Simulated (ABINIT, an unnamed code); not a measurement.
# Cs2LiGaF6 (P-3m1): one GW calculation in two programs, part 3 of 3

At matched settings, how closely do two programs agree for Cs2LiGaF6 (P-3m1)?

ABINIT 10.8.3 and the unnamed code; LDA and many-body steps on it, plane waves. Known limits of the many-body steps: not at the basis limit; no spin-orbit coupling; coarse k mesh.

So far. Step 6 (ABINIT, norm-conserving, contour deformation): Against G0W0 in ABINIT (3×3×2 mesh, 151 bands, screening to 141.5 eV, Godby-Needs plasmon pole), the gap moves by −0.045 eV. Step 7 (unnamed code, norm-conserving, Godby-Needs plasmon pole): Against G0W0 in ABINIT (3×3×2 mesh, 151 bands, screening to 141.5 eV, Godby-Needs plasmon pole), the gap moves by +0.028 eV.

### 8. The unnamed code, PAW, contour deformation

This step: G0W0 on LDA, plane waves, PAW.

Input file input.yaml:

```yaml
crystal:
  lattice:
    - [6.249, 0.0, 0.0]
    - [-3.1245, 5.4117927482, 0.0]
    - [0.0, 0.0, 5.086]
  atoms:
    - { symbol: Cs, position: [0.3333333333, 0.6666666667, 0.2699] }
    - { symbol: Cs, position: [0.6666666667, 0.3333333333, 0.7301] }
    - { symbol: Li, position: [0.0, 0.0, 0.5] }
    - { symbol: Ga, position: [0.0, 0.0, 0.0] }
    - { symbol: F, position: [0.139, 0.278, 0.7618] }
    - { symbol: F, position: [0.722, 0.861, 0.7618] }
    - { symbol: F, position: [0.139, 0.861, 0.7618] }
    - { symbol: F, position: [0.278, 0.139, 0.2382] }
    - { symbol: F, position: [0.861, 0.722, 0.2382] }
    - { symbol: F, position: [0.861, 0.139, 0.2382] }
kpoints:
  mp_grid: { grid: [3, 3, 2] }
hamiltonian:
  xc: lda
scf:
  occupations: { method: fixed }
gw:
  n_empty_bands: 109
  ecut_chi: 141.5
  qp_bands: [v2, c2]
  qp_kpoints: [[0.0, 0.0, 0.0]]
  screening: { model: contour_deformation }
```

Launch:

```bash
> dft run input.yaml --threads 4 --pin off --max-ram 14745MiB --backend cpu --events-out ev --progress --plain --runs-dir out
```

Numbers of over 12 decimals in the logs are rounded to 6 here.

Output:

```text
[...]
Crystal: 10 atoms, lattice volume = 172.000 Å³
Basis set: ecut = 420 eV, 3389 PW (Γ)
Bands: 48, of which v1, the nominal top of the filled ones, is band 38 counted from 1 (37 counted from 0)
Symmetry: 12 space group operations
[...]
k-points: 6 of 18
[...]
SCF iter   1: F=—  HF=-19692.889111 eV  |F-HF|=—  |Δ(HF+E_count)|=         —  Δρ=1.63e-2  dr2=3.29e-1  ethr=1.77e-3  ⟨swp⟩=5.0  Hψ=965  notcnv=0  defer=39
[...]
SCF iter   7: F=-19692.788621 eV  HF=-19692.788621 eV  |F-HF|=1.35e-8  |Δ(HF+E_count)|=   6.25e-7  Δρ=3.66e-6  dr2=2.57e-8  ethr=1.32e-10  ⟨swp⟩=12.3  Hψ=1248  notcnv=0
SCF 1 converged in 7 iterations: F = -19692.788621 eV  dr2 = 2.57e-8
[...]
NSCF: frozen V_eff on 6 k-points
G₀W₀ screening: q 1/6
[... further progress lines ...]
[...]
SCF converged after 7 iterations
Free energy (F): -19692.788621 eV
[...]
Internal energy: -19692.788621 eV  (E = F + TS)
E sigma→0 (E₀):  -19692.788621 eV
Fermi energy:    1.365820 eV
[...]
--- Band table (eV; the first three rows and the last of 6) ---
  k-point 0: bands = [... 34 lower, 1.1727, 1.2318, 1.2318, 1.3658, 7.3650, 9.7154, 10.8004, 10.8004, ... 6 higher]
  k-point 1: bands = [... 34 lower, 1.0808, 1.2098, 1.2825, 1.2825, 8.6635, 9.9331, 9.9331, 10.1235, ... 6 higher]
  k-point 2: bands = [... 34 lower, 1.0964, 1.1694, 1.2099, 1.3541, 8.1934, 9.8449, 10.0739, 10.8287, ... 6 higher]
  k-point 5: bands = [... 34 lower, 1.0109, 1.1568, 1.1568, 1.1844, 8.8765, 10.5088, 10.5088, 10.9447, ... 6 higher]
--- G₀W₀: contour deformation, 5 samples at zero and on the imaginary axis and 1 off it, 18 q-points, 109 empty bands' worth ---
[...]
0    37      1.2318   -31.6136     6.1460   -23.8952  0.7787    -0.3698    -0.3406  root
     0    38      1.3658   -31.7722     6.2943   -23.9187  0.7759    -0.2226    -0.1934  root
     0    39      7.3650    -9.1590    -2.7829   -14.3016  0.8679     9.7559     9.7246  root
     0    40      9.7154    -4.9691    -2.8898    -9.8380  0.8795    11.7184    11.6945  root
```

Run time: 11 s. Hardware: 4 threads of Intel Xeon Platinum 8488C (Sapphire Rapids), shared host; peak memory 0.75 GiB.

This step gave:

| Quantity | Value |
| --- | --- |
| G0W0 gap on the points computed | 9.918 eV |
| starting gap on the mesh | 5.999 eV |
| Z at the valence top | 0.7759 |
| Z at the conduction bottom | 0.8679 |
| k of the valence top | 0, 0, 0 |
| k of the conduction bottom | 0, 0, 0 |
| gap by the linearised equation | 9.978 eV |

Against G0W0 in ABINIT (3×3×2 mesh, 151 bands, screening to 141.5 eV, contour deformation), the gap moves by −0.113 eV.

### 9. The unnamed code, norm-conserving, contour deformation

This step: G0W0 on LDA, plane waves, norm-conserving pseudopotentials.

Changes to input.yaml since step 8:

```diff
@@ -20,2 +20,3 @@
   xc: lda
+  pseudopotentials: { kind: nc, accuracy: stringent }
 scf:
@@ -28 +29,4 @@
   screening: { model: contour_deformation }
+  pair_densities: pseudo
+basis:
+  ecutwfc: 1224.51
```

Output:

```text
[...]
Crystal: 10 atoms, lattice volume = 172.000 Å³
Basis set: ecut = 1224.51 eV, 16679 PW (Γ)
Bands: 52, of which v1, the nominal top of the filled ones, is band 42 counted from 1 (41 counted from 0)
Symmetry: 12 space group operations
[...]
k-points: 6 of 18
[...]
k-point 5: bands = [... 38 lower, 1.3011, 1.4422, 1.4422, 1.4742, 9.1398, 10.8085, 10.8085, 11.2478, ... 6 higher]
[...]
0    41      1.5165   -30.2672     6.1051   -22.2667  0.7823    -0.4226    -0.3790  root
     0    42      1.6551   -30.4925     6.2470   -22.3655  0.7795    -0.2687    -0.2249  root
     0    43      7.6486    -7.8531    -2.7677   -12.7948  0.8679     9.8487     9.8226  root
     0    44     10.0193    -4.1622    -2.9036    -8.8795  0.8780    11.8529    11.8330  root
[key lines of the parts left out:]
SCF converged after 9 iterations
Free energy (F): -12245.984253 eV
Fermi energy:    1.655078 eV
```

Wall time 25 s (4 threads); peak memory 1.7 GiB.

Numbers from this step:

```
G0W0 gap on the points computed : 10.05 eV
starting gap on the mesh        : 5.993 eV
k of the valence top            : 0, 0, 0
k of the conduction bottom      : 0, 0, 0
gap by the linearised equation  : 10.12 eV
```

Against G0W0 in ABINIT (3×3×2 mesh, 151 bands, screening to 141.5 eV, contour deformation), the gap moves by +0.017 eV.

### 10. The runs together

Times are wall times on the hardware named with each run, good to a factor of about two. A run's time includes the screening step that it read.

| run | mesh | bands | screening cutoff (eV) | DFT gap (eV) | gap on the mesh (eV) | direct (eV) | ε∞ used | time |
| --- | --- | --- | --- | --- | --- | --- | --- | --- |
| ABINIT, norm-conserving, Godby-Needs plasmon pole | 3×3×2 | 151 | 141.5 | 5.993 | 10.076 | 10.076 | 2.19 | - |
| ABINIT, norm-conserving, contour deformation | 3×3×2 | 151 | 141.5 | 5.993 | 10.031 | 10.031 | 2.20 | - |
| unnamed code, norm-conserving, Godby-Needs plasmon pole | 3×3×2 | 151 | 141.5 | 5.993 | 10.104 | - | 2.19 | 22 s |
| unnamed code, PAW, contour deformation | 3×3×2 | 147 | 141.5 | 5.999 | 9.918 | - | 2.19 | 11 s |
| unnamed code, norm-conserving, contour deformation | 3×3×2 | 151 | 141.5 | 5.993 | 10.048 | - | 2.19 | 25 s |

### 11. Outcome

* ABINIT, norm-conserving, Godby-Needs plasmon pole: 10.076 eV
* ABINIT, norm-conserving, contour deformation: 10.031 eV
* the unnamed code, norm-conserving, Godby-Needs plasmon pole: 10.104 eV
* the unnamed code, PAW, contour deformation: 9.918 eV
* the unnamed code, norm-conserving, contour deformation: 10.048 eV
* known limits: not at the basis limit; no spin-orbit coupling; coarse k mesh

In words: unnamed code, norm-conserving, Godby-Needs plasmon pole lies +0.028 eV from ABINIT, norm-conserving, Godby-Needs plasmon pole; the starts differ by +0.0002 eV and the shifts by +0.027 eV. The unnamed code solves the quasiparticle equation for its root while ABINIT linearises it; linearised, the unnamed code gives 10.150 eV, +0.074 eV from ABINIT. The unnamed code, PAW, contour deformation lies −0.113 eV from ABINIT, norm-conserving, contour deformation; the starts differ by +0.006 eV and the shifts by −0.119 eV. The unnamed code solves the quasiparticle equation for its root while ABINIT linearises it; linearised, the unnamed code gives 9.979 eV, −0.052 eV from ABINIT. The unnamed code, norm-conserving, contour deformation lies +0.017 eV from ABINIT, norm-conserving, contour deformation; the starts differ by +0.0002 eV and the shifts by +0.016 eV. The unnamed code solves the quasiparticle equation for its root while ABINIT linearises it; linearised, the unnamed code gives 10.117 eV, +0.086 eV from ABINIT. Rows with PAW differ in potentials and in the treatment of core-valence exchange; only pairs with norm-conserving files and the same frequency model test the programs themselves. The unnamed code builds its density on the GW mesh itself and its time holds the whole chain; ABINIT read a density from a denser mesh. Bands and cutoff are finite, so the gap is not at the basis limit. The miss can reach some tenths of an eV and take either sign; the mesh is an error of its own. In the G0W0 runs levels were corrected at 1 k point alone, so a gap called «on the mesh» is the least over those, and an edge elsewhere would be missed. The 3×3×2 mesh is coarse for this cell (its supercell is 10 Å along the shortest edge). The RPA ε∞ on it, from the LDA start, is 2.19; such meshes misread the long-range screening, most where the gap is narrow. The many-body steps are scalar-relativistic: spin-orbit coupling is not in them.

[Paths, hosts, dates, memory and timing lines, banners, echoed tables and standing remarks are left out of the program output.]

[Logs are printed without paths, hosts, clocks, repeated set-up lines and the standing remarks that a program may print on its own settings, such as how far it seeks lower states.]

[Runs of the session that timed out or met a known fault of the program may be left out.]

[Hosts, paths, dates, database ids (printed as entryN), source tags and the programs' standing remarks are cut or masked in the printed files.]

[G0W0 gaps are taken among the corrected bands and points alone; a level outside them can change the order at an edge.]

[Where the unnamed code stands beside ABINIT at settings called matched, ABINIT's density can come from a denser mesh and the files from another edition; pairs whose starting gaps differed by over 0.03 eV were left out, so agreement reads better than it is.]
